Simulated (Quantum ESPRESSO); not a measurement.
# BN (F-43m): phonons by level of theory, part 2 of 4

How much do the vibrations of BN (F-43m) move from one level of theory to another?

Quantum ESPRESSO 7.5; DFT LDA, scalar-relativistic, plane waves, PseudoDojo norm-conserving pseudopotentials.

So far. Step 2 (A probe with smearing): A gap of 4.4 eV opens on this mesh, so the crystal is taken as an insulator; the start stands at -14 GPa. Step 4 (Ground state): The cell stands at 0.026 GPa, close enough for phonons.

## Step 5: Zone-centre response

At q = 0 one unit cell holds all displacements; symmetry groups them into irreducible representations that are solved one by one. The response to a field gives ε∞ and the Born charges, which polar modes need.

Contents of ph.in:

```
phonons
&inputph
   prefix = 'x'
   outdir = './tmp'
   fildyn = 'g.dyn'
   tr2_ph = 1.0d-18
   epsil = .true.
/
0.000000000000 0.000000000000 0.000000000000
```

Launch:

```console
> OMP_NUM_THREADS=1 mpirun -n 4 ph.x -nk 4 -in ph.in > ph.out
```

Log:

```text
[banners, grids, parts of the stress and lines that vanish by symmetry left out]
[banner, memory and clock lines left out]
Program PHONON v.7.5

     ./tmp/x.save/

     IMPORTANT: XC functional enforced from input :
     Exchange-correlation= PW
                           (   1   4   0   0   0   0   0)
     Any further DFT definition will be discarded
     Please, verify this is what you really want

     G-vector sticks info

     Reading collected, re-writing distributed wavefunctions in ./tmp/

     Number and degeneracy of irreps per q-point
       N         xq(1)         xq(2)         xq(3)   N irreps
       1   0.000000000   0.000000000   0.000000000       2
        3   3

     Calculation of q =    0.0000000   0.0000000   0.0000000

     phonons

     bravais-lattice index     =            0
     lattice parameter (alat)  =       4.7855  a.u.
     unit-cell volume          =      77.4942 (a.u.)^3
     number of atoms/cell      =            2
     number of atomic types    =            2
     kinetic-energy cut-off    =      84.0000  Ry
     charge density cut-off    =     336.0000  Ry
     convergence threshold     =      1.0E-18
     beta                      =       0.7000
     number of iterations used =            4
     Exchange-correlation= PW
                           (   1   4   0   0   0   0   0)

     celldm(1)=    4.78551  celldm(2)=    0.00000  celldm(3)=    0.00000
     celldm(4)=    0.00000  celldm(5)=    0.00000  celldm(6)=    0.00000

     crystal axes: (cart. coord. in units of alat)
               a(1) = (  0.0000  0.7071  0.7071 )
               a(2) = (  0.7071  0.0000  0.7071 )
               a(3) = (  0.7071  0.7071  0.0000 )

     reciprocal axes: (cart. coord. in units 2 pi/alat)
               b(1) = ( -0.7071  0.7071  0.7071 )
               b(2) = (  0.7071 -0.7071  0.7071 )
               b(3) = (  0.7071  0.7071 -0.7071 )

     Atoms inside the unit cell:

     Cartesian axes

     site n.  atom      mass           positions (alat units)
        1  B      10.8100   tau(    1) = (    0.00000    0.00000    0.00000  )
        2  N      14.0070   tau(    2) = (    1.06066    1.06066    1.06066  )

     Computing dynamical matrix for
                    q = (   0.0000000   0.0000000   0.0000000 )

     25 Sym.Ops. (with q -> -q+G )

     G cutoff =  194.9107  (   7991 G-vectors)     FFT grid: ( 27, 27, 27)
     number of k points=    47
                       cart. coord. in units 2pi/alat
        k(    1) = (   0.0000000   0.0000000   0.0000000), wk =   0.0020000
        k(    2) = (   0.0707107   0.0707107  -0.0707107), wk =   0.0160000
        k(    3) = (   0.1414214   0.1414214  -0.1414214), wk =   0.0160000
        [... further k-points left out ...]

     PseudoPot. # 1 for B  read from file:
     ./pseudo/B.upf
     Pseudo is Norm-conserving + core correction, Zval =  3.0
     Using radial grid of 1498 points,  4 beta functions with:
                l(1) =   0
                l(2) =   0
                l(3) =   1
                l(4) =   1

     PseudoPot. # 2 for N  read from file:
     ./pseudo/N.upf
     Pseudo is Norm-conserving + core correction, Zval =  5.0
     Using radial grid of 1058 points,  4 beta functions with:
                l(1) =   0
                l(2) =   0
                l(3) =   1
                l(4) =   1

     Mode symmetry, T_d (-43m)  point group:

     Electric field:
     Dielectric constant
     Born effective charges as d Force / d E

     Atomic displacements:
     There are    2 irreducible representations

     Representation     1      3 modes -  To be done

     Representation     2      3 modes -  To be done

     Alpha used in Ewald sum =   2.8000

     Electric Fields Calculation

      iter #   1   av.it.:   6.6
      thresh= 1.000E-02 alpha_mix =  0.700 |ddv_scf|^2 =  4.982E-08

      iter #   2   av.it.:  10.7
      thresh= 2.232E-05 alpha_mix =  0.700 |ddv_scf|^2 =  4.937E-10

      iter #   3   av.it.:  11.0
      thresh= 2.222E-06 alpha_mix =  0.700 |ddv_scf|^2 =  2.579E-11

      iter #   4   av.it.:  11.1
      thresh= 5.079E-07 alpha_mix =  0.700 |ddv_scf|^2 =  9.148E-14

      iter #   5   av.it.:  10.3
      thresh= 3.025E-08 alpha_mix =  0.700 |ddv_scf|^2 =  1.932E-16

      iter #   6   av.it.:  10.8
      thresh= 1.390E-09 alpha_mix =  0.700 |ddv_scf|^2 =  1.857E-18

      iter #   7   av.it.:  10.9
      thresh= 1.363E-10 alpha_mix =  0.700 |ddv_scf|^2 =  6.859E-21

     End of electric fields calculation

          Dielectric constant in cartesian axis

          (       4.508443404      -0.000000000      -0.000000000 )
          (      -0.000000000       4.508443404       0.000000000 )
          (      -0.000000000       0.000000000       4.508443404 )

          Effective charges (d Force / dE) in cartesian axis without acoustic sum rule applied (asr)

           atom    1  B     Mean Z*:        1.87823
      Ex  (        1.87823        0.00000        0.00000 )
      Ey  (        0.00000        1.87823       -0.00000 )
      Ez  (        0.00000        0.00000        1.87823 )
           atom    2  N     Mean Z*:       -1.87878
      Ex  (       -1.87878        0.00000        0.00000 )
      Ey  (       -0.00000       -1.87878        0.00000 )
      Ez  (        0.00000        0.00000       -1.87878 )

          Effective charges Sum: Mean:       -0.00055
             -0.00055       -0.00000        0.00000
              0.00000       -0.00055        0.00000
              0.00000        0.00000       -0.00055

          Effective charges (d Force / dE) in cartesian axis with asr applied:
           atom    1  B     Mean Z*:        1.87851
      E*x (        1.87851       -0.00000       -0.00000 )
      E*y (        0.00000        1.87851       -0.00000 )
      E*z (       -0.00000       -0.00000        1.87851 )
           atom    2  N     Mean Z*:       -1.87851
      E*x (       -1.87851        0.00000        0.00000 )
      E*y (       -0.00000       -1.87851        0.00000 )
      E*z (        0.00000        0.00000       -1.87851 )

     Representation #   1 modes #   1   2   3

     Self-consistent Calculation

      iter #   1   av.it.:   7.7
      thresh= 1.000E-02 alpha_mix =  0.700 |ddv_scf|^2 =  1.182E-06

      iter #   2   av.it.:  11.1
      thresh= 1.087E-04 alpha_mix =  0.700 |ddv_scf|^2 =  3.551E-09

      iter #   3   av.it.:  11.1
      thresh= 5.959E-06 alpha_mix =  0.700 |ddv_scf|^2 =  2.483E-10

      iter #   4   av.it.:  11.1
      thresh= 1.576E-06 alpha_mix =  0.700 |ddv_scf|^2 =  1.327E-12

      iter #   5   av.it.:  10.9
      thresh= 1.152E-07 alpha_mix =  0.700 |ddv_scf|^2 =  1.450E-14

      iter #   6   av.it.:  11.1
      thresh= 1.204E-08 alpha_mix =  0.700 |ddv_scf|^2 =  2.397E-17

      iter #   7   av.it.:  10.8
      thresh= 4.896E-10 alpha_mix =  0.700 |ddv_scf|^2 =  1.288E-18

      iter #   8   av.it.:  11.0
      thresh= 1.135E-10 alpha_mix =  0.700 |ddv_scf|^2 =  2.356E-21

     End of self-consistent calculation

     Convergence has been achieved

     Representation #   2 modes #   4   5   6

     Self-consistent Calculation

      iter #   1   av.it.:   6.3
      thresh= 1.000E-02 alpha_mix =  0.700 |ddv_scf|^2 =  3.619E-08

      iter #   2   av.it.:  10.8
      thresh= 1.902E-05 alpha_mix =  0.700 |ddv_scf|^2 =  8.054E-10

      iter #   3   av.it.:  10.8
      thresh= 2.838E-06 alpha_mix =  0.700 |ddv_scf|^2 =  1.551E-11

      iter #   4   av.it.:  10.7
      thresh= 3.938E-07 alpha_mix =  0.700 |ddv_scf|^2 =  3.215E-13

      iter #   5   av.it.:  10.7
      thresh= 5.670E-08 alpha_mix =  0.700 |ddv_scf|^2 =  8.564E-16

      iter #   6   av.it.:  11.3
      thresh= 2.926E-09 alpha_mix =  0.700 |ddv_scf|^2 =  1.528E-18

      iter #   7   av.it.:  10.4
      thresh= 1.236E-10 alpha_mix =  0.700 |ddv_scf|^2 =  1.140E-19

     End of self-consistent calculation

     Convergence has been achieved

     Number of q in the star =    1
     List of q in the star:
          1   0.000000000   0.000000000   0.000000000

          Dielectric constant in cartesian axis

          (       4.508443404      -0.000000000      -0.000000000 )
          (      -0.000000000       4.508443404       0.000000000 )
          (      -0.000000000       0.000000000       4.508443404 )

          Effective charges (d Force / dE) in cartesian axis without acoustic sum rule applied (asr)

           atom    1  B     Mean Z*:        1.87823
      Ex  (        1.87823        0.00000        0.00000 )
      Ey  (        0.00000        1.87823       -0.00000 )
      Ez  (        0.00000        0.00000        1.87823 )
           atom    2  N     Mean Z*:       -1.87878
      Ex  (       -1.87878        0.00000        0.00000 )
      Ey  (       -0.00000       -1.87878        0.00000 )
      Ez  (        0.00000        0.00000       -1.87878 )

          Effective charges Sum: Mean:       -0.00055
             -0.00055       -0.00000        0.00000
              0.00000       -0.00055        0.00000
              0.00000        0.00000       -0.00055

          Effective charges (d Force / dE) in cartesian axis with asr applied:
           atom    1  B     Mean Z*:        1.87851
      E*x (        1.87851       -0.00000       -0.00000 )
      E*y (        0.00000        1.87851       -0.00000 )
      E*z (       -0.00000       -0.00000        1.87851 )
           atom    2  N     Mean Z*:       -1.87851
      E*x (       -1.87851        0.00000        0.00000 )
      E*y (       -0.00000       -1.87851        0.00000 )
      E*z (        0.00000        0.00000       -1.87851 )

     Diagonalizing the dynamical matrix

     q = (    0.000000000   0.000000000   0.000000000 )

 **************************************************************************
     freq (    1) =       0.045292 [THz] =       1.510786 [cm-1]
     freq (    2) =       0.045292 [THz] =       1.510786 [cm-1]
     freq (    3) =       0.045292 [THz] =       1.510786 [cm-1]
     freq (    4) =      32.037992 [THz] =    1068.672380 [cm-1]
     freq (    5) =      32.037992 [THz] =    1068.672380 [cm-1]
     freq (    6) =      32.037992 [THz] =    1068.672380 [cm-1]
 **************************************************************************

     Mode symmetry, T_d (-43m)  point group:

     freq (   1-   3) =          1.5  [cm-1]   --> T_2  G_15 P_4   I+R
     freq (   4-   6) =       1068.7  [cm-1]   --> T_2  G_15 P_4   I+R
```

Wall time 27 s (4 MPI ranks of Intel Xeon Platinum 8488C (Sapphire Rapids), shared host).

Numbers from this step:

```
miss of the charge sum rule                                       : 5.50e-4 e
largest acoustic frequency at the zone centre before the sum rule : 1.51 cm⁻¹
highest optical zone-centre mode (no LO-TO term)                  : 1069 cm⁻¹
lowest optical zone-centre mode                                   : 1069 cm⁻¹
mean high-frequency dielectric constant                           : 4.508
largest Born charge in size (third of the trace)                  : 1.879 e
```

Born charge (rows field, columns displacement), before the sum rule (e), principal values of the symmetric part by kind of site:

```
atom  atoms with these values    low  middle   high   mean
  B1                        1   1.88    1.88   1.88   1.88
  N2                        1  -1.88   -1.88  -1.88  -1.88
```

In full for B1:

```
1.88 0.00 0.00
0.00 1.88 0.00
0.00 0.00 1.88
```

High-frequency dielectric tensor:

```
4.51 0.00 0.00
0.00 4.51 0.00
0.00 0.00 4.51
```

The acoustic modes at Γ come out as far as 1.5 cm⁻¹ from zero, where they should vanish, a small numerical error; the Born charges miss their sum rule by 5.5e-4 e, which is good.

## Step 6: Zone-centre analysis

A rigid shift of the crystal must cost nothing, but grids and finite bases break this; the acoustic sum rule is imposed before the matrix is diagonalised again. With Born charges the intensities follow, and the static dielectric tensor.

Contents of dynmat.in:

```
&input
   fildyn = 'g.dyn'
   asr = 'simple'
   fileig = 'dynmat.eig'
   lperm = .true.
/
```

Launch:

```console
> dynmat.x -in dynmat.in > dynmat.out
```

Log:

```text
[banner, memory and clock lines left out]
Program DYNMAT v.7.5

     Reading Dynamical Matrix from file g.dyn
     ...Force constants read
     ...epsilon and Z* read
     A direction for q was not specified:TO-LO splitting will be absent

     Polarizability (A^3 units)
     multiply by 0.460940 for Clausius-Mossotti correction
         3.206102   -0.000000   -0.000000
        -0.000000    3.206102    0.000000
        -0.000000    0.000000    3.206102

     IR activities are in (D/A)^2/amu units

# mode   [cm-1]    [THz]      IR
    1      0.00    0.0000    0.0000
    2      0.00    0.0000    0.0000
    3      0.00    0.0000    0.0000
    4   1068.67   32.0380   13.3436
    5   1068.67   32.0380   13.3436
    6   1068.67   32.0380   13.3436

Electronic dielectric permittivity tensor (relative, adimensional)
         4.508443   -0.000000   -0.000000
        -0.000000    4.508443    0.000000
        -0.000000    0.000000    4.508443

 ... with zone-center polar mode contributions
         6.678467    0.000000    0.000000
         0.000000    6.678467    0.000000
         0.000000    0.000000    6.678467
```

Run time: 0.83 s. Hardware: 1 thread.

Read from the output:

* mean static dielectric constant: 6.678

Unit eigenvectors of the mass-weighted matrix after the sum rule; no LO-TO term. The modes at Γ (shares of kinetic energy by element, %):

```
mode  frequency (cm⁻¹)  symmetry  B %  N %
   1               0.0  acoustic   44   56
   2               0.0  acoustic   44   56
   3               0.0  acoustic   44   56
   4            1068.7        T2   56   44
   5            1068.7        T2   56   44
   6            1068.7        T2   56   44
```

Displacements in mode 4 (1068.7 cm⁻¹), the largest set to 1:
```
B1   0.00  1.00  0.00
N2   0.00 -0.77  0.00
```

Degenerate modes summed, no LO-TO term. Infrared lines, with heights relative to the strongest:

```
position (cm⁻¹)  lines merged  label  IR intensity, relative
           1069             3     T2                     100
```

Static dielectric tensor (ions relaxed, fixed cell):

```
6.68 0.00 0.00
0.00 6.68 0.00
0.00 0.00 6.68
```

The rule moves no optical mode by more than 0.1 cm⁻¹.

## Step 7: Modes along a direction of q (1 0 0)

A longitudinal polar mode sets up a macroscopic field that stiffens it; the term hangs on the direction from which q goes to zero.

Contents of dynmat.in:

```
&input
   fildyn = 'g.dyn'
   asr = 'simple'
   fileig = 'dynmat.eig'
   q(1) = 1.0
   q(2) = 0.0
   q(3) = 0.0
/
```

Launch:

```console
> dynmat.x -in dynmat.in > dynmat.out
```

Log:

```text
[banner, memory and clock lines left out]
Program DYNMAT v.7.5

     Reading Dynamical Matrix from file g.dyn
     ...Force constants read
     ...epsilon and Z* read

     Polarizability (A^3 units)
     multiply by 0.460940 for Clausius-Mossotti correction
         3.206102   -0.000000   -0.000000
        -0.000000    3.206102    0.000000
        -0.000000    0.000000    3.206102

     IR activities are in (D/A)^2/amu units

# mode   [cm-1]    [THz]      IR
    1      0.00    0.0000    0.0000
    2      0.00    0.0000    0.0000
    3      0.00    0.0000    0.0000
    4   1068.67   32.0380   13.3436
    5   1068.67   32.0380   13.3436
    6   1300.68   38.9933   13.3436
```

Elapsed: 0.79 s, on 1 thread.

This step gave:

```
highest mode moved by the LO-TO term : 1301 cm⁻¹
```

Zone-centre frequencies as printed; negative means imaginary. Modes:

```
mode  frequency (cm⁻¹)
   1                 0
   2                 0
   3                 0
   4              1069
   5              1069
   6              1301
```

The field moves one mode, from 1069 to 1301 cm⁻¹; the others stay.

[end of part 2 of 4]

[Host names and launcher messages were left out of these logs when they were recorded.]

[Logs are printed without paths, hosts, clocks, repeated set-up lines and the standing remarks that a program may print on its own settings, such as how far it seeks lower states.]

[Hosts, paths, dates, database ids (printed as entryN), source tags and the programs' standing remarks are cut or masked in the printed files.]
